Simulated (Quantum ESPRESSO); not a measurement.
# CrSe2: turning two sublattices against each other

How does the energy of CrSe2 follow the angle between its sublattices, and is it a Heisenberg cosine?

Program: Quantum ESPRESSO 7.5. Level of theory: LDA; plane waves with GBRV 1.5 LDA potentials, no spin-orbit coupling. Results are calculated unless marked as measured.

### 1. Starting point

It takes space group P-3m1 (No. 164, trigonal). The conventional cell has a = 3.528 Å, b = 3.528 Å, c = 5.773 Å, α = 90.00°, β = 90.00°, γ = 120.00°. Cr has 6 Se at 2.49 Å nearest. Se has 3 Cr at 2.49 Å nearest. Farther neighbours and most contacts between anions are not listed.

The cell comes from Materials Project 2023-11-01, a database of computed structures, and need not be the stable phase.

### 2. The collinear order that defines the sublattices

Typed as antiferro q=(0,1/2,1/2) +-. The wavevector q is in fractions of the reciprocal vectors of the crystal's primitive cell, as the cells of these inputs are built from it; moments change sign between cells as cos(2π q·R).

Contents of pw.in:

```
&CONTROL
  calculation = 'scf'
  prefix = 'pwscf'
  outdir = './tmp'
  pseudo_dir = './pseudo'
  disk_io = 'nowf'
/
&SYSTEM
  ibrav = 0
  celldm(1) = 8
  nat = 6
  ntyp = 3
  ecutwfc = 34
  ecutrho = 238
  nbnd = 36
  occupations = 'smearing'
  smearing = 'fd'
  degauss = 0.00734986
  nspin = 2
  starting_magnetization(1) = 0.2143
  starting_magnetization(2) = -0.2143
  starting_magnetization(3) = 0
/
&ELECTRONS
  conv_thr = 6d-08
  electron_maxstep = 150
  mixing_beta = 0.3
/
ATOMIC_SPECIES
Cr1    51.9961 cr_lda_v1.5.uspp.F.UPF
Cr2    51.9961 cr_lda_v1.5.uspp.F.UPF
Se     78.9710 se_lda_v1.uspp.F.UPF
CELL_PARAMETERS alat
   0.8333847648077    0.0000000000000    0.0000000000000
  -0.8333847648077    1.4434647548815    0.0000000000000
  -0.4166923824039    0.7217323774408    1.3636799600999
ATOMIC_POSITIONS crystal
Cr1     0.0000000000    0.0000000000    0.0000000000
Cr2     0.0000000000    0.5000000000    0.0000000000
Se      0.6666666700    0.7902411600    0.7528510100
Se      0.6666666700    0.2902411600    0.7528510100
Se      0.3333333300    0.2097588400    0.2471489900
Se      0.3333333300    0.7097588400    0.2471489900
K_POINTS automatic
6 3 6 0 0 0
```

Launch:

```
$ OMP_NUM_THREADS=1 mpirun -n 4 pw.x -nk 4 -in pw.in > pw.out
```

What it wrote:

```text
Program PWSCF v.7.5 starts

     Message from routine setup:
     using ibrav=0 with symmetry is DISCOURAGED, use correct ibrav instead

     K-points division:     npool     =       4
     Subspace diagonalization in iterative solution of the eigenvalue problem:

     G-vector sticks info
     --------------------
     sticks:   dense  smooth     PW     G-vecs:    dense   smooth      PW
     Sum        1457     835    247                52053    22497    3643

     Using Slab Decomposition

     bravais-lattice index     =            0
     lattice parameter (alat)  =       8.0000  a.u.
     unit-cell volume          =     839.9127 (a.u.)^3
     number of atoms/cell      =            6
     number of atomic types    =            3
     number of electrons       =        52.00
     number of Kohn-Sham states=           36
     kinetic-energy cutoff     =      34.0000  Ry
     charge density cutoff     =     238.0000  Ry
     scf convergence threshold =      6.0E-08
     mixing beta               =       0.3000
     number of iterations used =            8  plain     mixing
     Exchange-correlation= SLA  PZ   NOGX NOGC
                           (   1   1   0   0   0   0   0)

     celldm(1)=   8.000000  celldm(2)=   0.000000  celldm(3)=   0.000000
     celldm(4)=   0.000000  celldm(5)=   0.000000  celldm(6)=   0.000000

     crystal axes: (cart. coord. in units of alat)
               a(1) = (   0.833385   0.000000   0.000000 )
               a(2) = (  -0.833385   1.443465   0.000000 )
               a(3) = (  -0.416692   0.721732   1.363680 )

     reciprocal axes: (cart. coord. in units 2 pi/alat)
               b(1) = (  1.199926  0.692778  0.000000 )
               b(2) = (  0.000000  0.692778 -0.366655 )
               b(3) = (  0.000000 -0.000000  0.733310 )

     PseudoPot. # 1 for Cr read from file:
     cr_lda_v1.5.uspp.F.UPF
     Pseudo is Ultrasoft + core correction, Zval = 14.0
     Generated by new atomic code, or converted to UPF format
     Using radial grid of  857 points,  6 beta functions with:
                l(1) =   0
                l(2) =   0
                l(3) =   1
                l(4) =   1
                l(5) =   2
                l(6) =   2
     Q(r) pseudized with  8 coefficients,  rinner =    0.950   0.950   0.950
                                                       0.950   0.950

     PseudoPot. # 2 for Cr read from file:
     cr_lda_v1.5.uspp.F.UPF
     Pseudo is Ultrasoft + core correction, Zval = 14.0
     Generated by new atomic code, or converted to UPF format
     Using radial grid of  857 points,  6 beta functions with:
                l(1) =   0
                l(2) =   0
                l(3) =   1
                l(4) =   1
                l(5) =   2
                l(6) =   2
     Q(r) pseudized with  8 coefficients,  rinner =    0.950   0.950   0.950
                                                       0.950   0.950

     PseudoPot. # 3 for Se read from file:
     se_lda_v1.uspp.F.UPF
     Pseudo is Ultrasoft + core correction, Zval =  6.0
     Generated by new atomic code, or converted to UPF format
     Using radial grid of  877 points,  6 beta functions with:
                l(1) =   0
                l(2) =   0
                l(3) =   1
                l(4) =   1
                l(5) =   2
                l(6) =   2
     Q(r) pseudized with  8 coefficients,  rinner =    1.300   1.300   1.300
                                                       1.300   1.300

     atomic species   valence    mass     pseudopotential
     Cr1              14.00    51.99610     Cr( 1.00)
     Cr2              14.00    51.99610     Cr( 1.00)
     Se                6.00    78.97100     Se( 1.00)

     Starting magnetic structure
     atomic species   magnetization
     Cr1             0.214
     Cr2            -0.214
     Se              0.000

      4 Sym. Ops., with inversion, found

   Cartesian axes

     site n.     atom                  positions (alat units)
         1        Cr1    tau(   1) = (   0.0000000   0.0000000   0.0000000  )
         2        Cr2    tau(   2) = (  -0.4166924   0.7217324   0.0000000  )
         3        Se     tau(   3) = (  -0.4166924   1.6840422   1.0266478  )
         4        Se     tau(   4) = (   0.0000000   0.9623098   1.0266478  )
         5        Se     tau(   5) = (  -0.0000000   0.4811549   0.3370321  )
         6        Se     tau(   6) = (  -0.4166924   1.2028873   0.3370321  )

     number of k points=    34  Fermi-Dirac smearing, width (Ry)=  0.0073
                       cart. coord. in units 2pi/alat
        k(    1) = (   0.0000000   0.0000000   0.0000000), wk =   0.0092593
        k(    2) = (   0.0000000   0.0000000   0.1222183), wk =   0.0185185
        k(    3) = (   0.0000000   0.0000000   0.2444366), wk =   0.0185185
        k(    4) = (   0.0000000   0.0000000  -0.3666549), wk =   0.0092593
        k(    5) = (   0.0000000   0.2309259  -0.1222183), wk =   0.0185185
        [... 29 further k-points ...]

     Dense  grid:    52053 G-vectors     FFT dimensions: (  36,  72,  64)

     Smooth grid:    22497 G-vectors     FFT dimensions: (  25,  50,  48)

     Check: negative core charge=   -0.000004
     Generating pointlists ...
     new r_m :   0.2423 (alat units)  1.9386 (a.u.) for type    1
     new r_m :   0.2423 (alat units)  1.9386 (a.u.) for type    2
     new r_m :   0.2423 (alat units)  1.9386 (a.u.) for type    3

     Initial potential from superposition of free atoms

     starting charge      49.9997, renormalised to      52.0000

     negative rho (up, down):  1.229E-03 1.229E-03
     Starting wfcs are   36 randomized atomic wfcs

     Self-consistent Calculation

     iteration #  1     ecut=    34.00 Ry     beta= 0.30
     Davidson diagonalization with overlap
     ethr =  1.00E-02,  avg # of iterations =  4.5

     negative rho (up, down):  1.403E-03 1.403E-03

     total energy              =    -523.45998770 Ry
     estimated scf accuracy    <       1.60666687 Ry

     total magnetization       =    -0.00 Bohr mag/cell
     absolute magnetization    =     4.33 Bohr mag/cell

     iteration #  2     ecut=    34.00 Ry     beta= 0.30
     Davidson diagonalization with overlap
     ethr =  3.09E-03,  avg # of iterations =  2.3

     negative rho (up, down):  1.208E-03 1.208E-03

     total energy              =    -523.26852117 Ry
     estimated scf accuracy    <       6.31406895 Ry

     total magnetization       =    -0.00 Bohr mag/cell
     absolute magnetization    =     4.57 Bohr mag/cell

     iteration #  3     ecut=    34.00 Ry     beta= 0.30
     Davidson diagonalization with overlap
     ethr =  3.09E-03,  avg # of iterations =  2.1

     negative rho (up, down):  1.156E-03 1.156E-03

     total energy              =    -523.84925965 Ry
     estimated scf accuracy    <       0.21441095 Ry

     total magnetization       =    -0.00 Bohr mag/cell
     absolute magnetization    =     4.89 Bohr mag/cell

     [... further iterations left out ...]

     iteration #  9     ecut=    34.00 Ry     beta= 0.30
     Davidson diagonalization with overlap
     ethr =  1.54E-07,  avg # of iterations =  5.2

     negative rho (up, down):  1.474E-03 1.474E-03

     total energy              =    -523.87807398 Ry
     estimated scf accuracy    <       0.00000458 Ry

     total magnetization       =     0.00 Bohr mag/cell
     absolute magnetization    =     5.19 Bohr mag/cell

     iteration # 10     ecut=    34.00 Ry     beta= 0.30
     Davidson diagonalization with overlap
     ethr =  8.81E-09,  avg # of iterations =  4.1

     negative rho (up, down):  1.473E-03 1.473E-03

     total energy              =    -523.87807544 Ry
     estimated scf accuracy    <       0.00000290 Ry

     total magnetization       =     0.00 Bohr mag/cell
     absolute magnetization    =     5.19 Bohr mag/cell

     iteration # 11     ecut=    34.00 Ry     beta= 0.30
     Davidson diagonalization with overlap
     ethr =  5.59E-09,  avg # of iterations =  1.1

     negative rho (up, down):  1.473E-03 1.473E-03

     total energy              =    -523.87807590 Ry
     estimated scf accuracy    <       0.00000013 Ry

     total magnetization       =    -0.00 Bohr mag/cell
     absolute magnetization    =     5.19 Bohr mag/cell

     iteration # 12     ecut=    34.00 Ry     beta= 0.30
     Davidson diagonalization with overlap
     ethr =  2.47E-10,  avg # of iterations =  4.0

     negative rho (up, down):  1.473E-03 1.473E-03

     Magnetic moment per site  (integrated on atomic sphere of radius R)
     atom   1 (R=0.242)  charge= 12.1020  magn=  2.2014
     atom   2 (R=0.242)  charge= 12.1020  magn= -2.2015
     atom   3 (R=0.242)  charge=  3.6717  magn=  0.0145
     atom   4 (R=0.242)  charge=  3.6717  magn= -0.0145
     atom   5 (R=0.242)  charge=  3.6717  magn=  0.0145
     atom   6 (R=0.242)  charge=  3.6717  magn= -0.0145

     End of self-consistent calculation

     [... lines left out ...]
     the Fermi energy is     7.6355 ev

!    total energy              =    -523.87807601 Ry
     estimated scf accuracy    <       0.00000004 Ry
     smearing contrib. (-TS)   =      -0.01068420 Ry
     internal energy E=F+TS    =    -523.86739181 Ry

     The total energy is F=E-TS. E is the sum of the following terms:
     one-electron contribution =    -283.56868132 Ry
     hartree contribution      =     160.17820538 Ry
     xc contribution           =    -161.46044804 Ry
     ewald contribution        =    -239.01646783 Ry

     total magnetization       =    -0.00 Bohr mag/cell
     absolute magnetization    =     5.19 Bohr mag/cell

     convergence has been achieved in  12 iterations

=------------------------------------------------------------------------------=
   JOB DONE.
=------------------------------------------------------------------------------=
```

The job ended after 45 s (4 MPI ranks of Arm Neoverse V1, shared host; peak memory 0.59 GiB).

Spin moment in the atom's sphere by atom:

```
atom  spin moment in the atom's sphere (μB)
 Cr1                                   2.20
 Cr2                                  -2.20
 Se3                                   0.01
 Se4                                  -0.01
 Se5                                   0.01
 Se6                                  -0.01
```

Numbers from this step:

* smearing term TS: 0.1454 eV
* magnetization: 0 μB
* absolute magnetization: 5.188 μB
* final state: antiferromagnetic

### 3. The parallel state in the same cell

This run has no penalty. It is needed because the penalty of the later runs acts on every atom: an induced moment is typed with its parallel value times cos(θ/2) along z and its opposed value times sin(θ/2) along x, rounded to 0.01 μB.

pw.in, as its differences from that of step 2:

```diff
@@ -11,6 +11,6 @@
   nat = 6
-  ntyp = 3
+  ntyp = 2
   ecutwfc = 34
   ecutrho = 238
-  nbnd = 36
+  nbnd = 39
   occupations = 'smearing'
@@ -20,4 +20,3 @@
   starting_magnetization(1) = 0.2143
-  starting_magnetization(2) = -0.2143
-  starting_magnetization(3) = 0
+  starting_magnetization(2) = 0
 /
@@ -29,4 +28,3 @@
 ATOMIC_SPECIES
-Cr1    51.9961 cr_lda_v1.5.uspp.F.UPF
-Cr2    51.9961 cr_lda_v1.5.uspp.F.UPF
+Cr     51.9961 cr_lda_v1.5.uspp.F.UPF
 Se     78.9710 se_lda_v1.uspp.F.UPF
@@ -37,4 +35,4 @@
 ATOMIC_POSITIONS crystal
-Cr1     0.0000000000    0.0000000000    0.0000000000
-Cr2     0.0000000000    0.5000000000    0.0000000000
+Cr      0.0000000000    0.0000000000    0.0000000000
+Cr      0.0000000000    0.5000000000    0.0000000000
 Se      0.6666666700    0.7902411600    0.7528510100
```

What it wrote:

```text
     [... lines left out ...]
Program PWSCF v.7.5 starts
     [... lines left out ...]
     number of atoms/cell      =            6
     [... lines left out ...]
     number of electrons       =        52.00
     number of Kohn-Sham states=           39
     kinetic-energy cutoff     =      34.0000  Ry
     charge density cutoff     =     238.0000  Ry
     scf convergence threshold =      6.0E-08
     [... lines left out ...]
      4 Sym. Ops., with inversion, found
     [... lines left out ...]
     number of k points=    34  Fermi-Dirac smearing, width (Ry)=  0.0073
     [... lines left out ...]
     iteration # 12     ecut=    34.00 Ry     beta= 0.30
     [... lines left out ...]
     Magnetic moment per site  (integrated on atomic sphere of radius R)
     atom   1 (R=0.242)  charge= 12.1023  magn=  2.3357
     atom   2 (R=0.242)  charge= 12.1024  magn=  2.3358
     atom   3 (R=0.242)  charge=  3.6738  magn= -0.1349
     atom   4 (R=0.242)  charge=  3.6739  magn= -0.1349
     atom   5 (R=0.242)  charge=  3.6738  magn= -0.1349
     atom   6 (R=0.242)  charge=  3.6739  magn= -0.1349
     [... lines left out ...]
     the Fermi energy is     7.6344 ev
!    total energy              =    -523.88601135 Ry
     estimated scf accuracy    <       0.00000002 Ry
     smearing contrib. (-TS)   =      -0.00904751 Ry
     [... lines left out ...]
     total magnetization       =     4.43 Bohr mag/cell
     absolute magnetization    =     5.90 Bohr mag/cell
     convergence has been achieved in  12 iterations
```

Wall time 49 s (4 MPI ranks); peak memory 0.58 GiB.

Spin moment in the atom's sphere by atom:

```
atom  spin moment in the atom's sphere (μB)
 Cr1                                   2.34
 Cr2                                   2.34
 Se3                                  -0.13
 Se4                                  -0.13
 Se5                                  -0.13
 Se6                                  -0.13
```

Numbers from this step:

```yaml
smearing_term_ts: 0.1231 eV
magnetization: 4.425 μB
absolute_magnetization: 5.902 μB
final_state: ferromagnetic
```

(Part 1 of 3 ends here.)

[Logs and program files are shortened in this print: banners, set-up blocks, solver, clock and traceback lines can be left out without a mark of their own.]

[Logs are printed without paths, hosts, clocks, repeated set-up lines and the standing remarks that a program may print on its own settings, such as how far it seeks lower states.]

[Hosts, paths, dates, database ids (printed as entryN), source tags and the programs' standing remarks are cut or masked in the printed files.]

[Where a cell is said to come from a database of computed structures, the database is the Materials Project.]
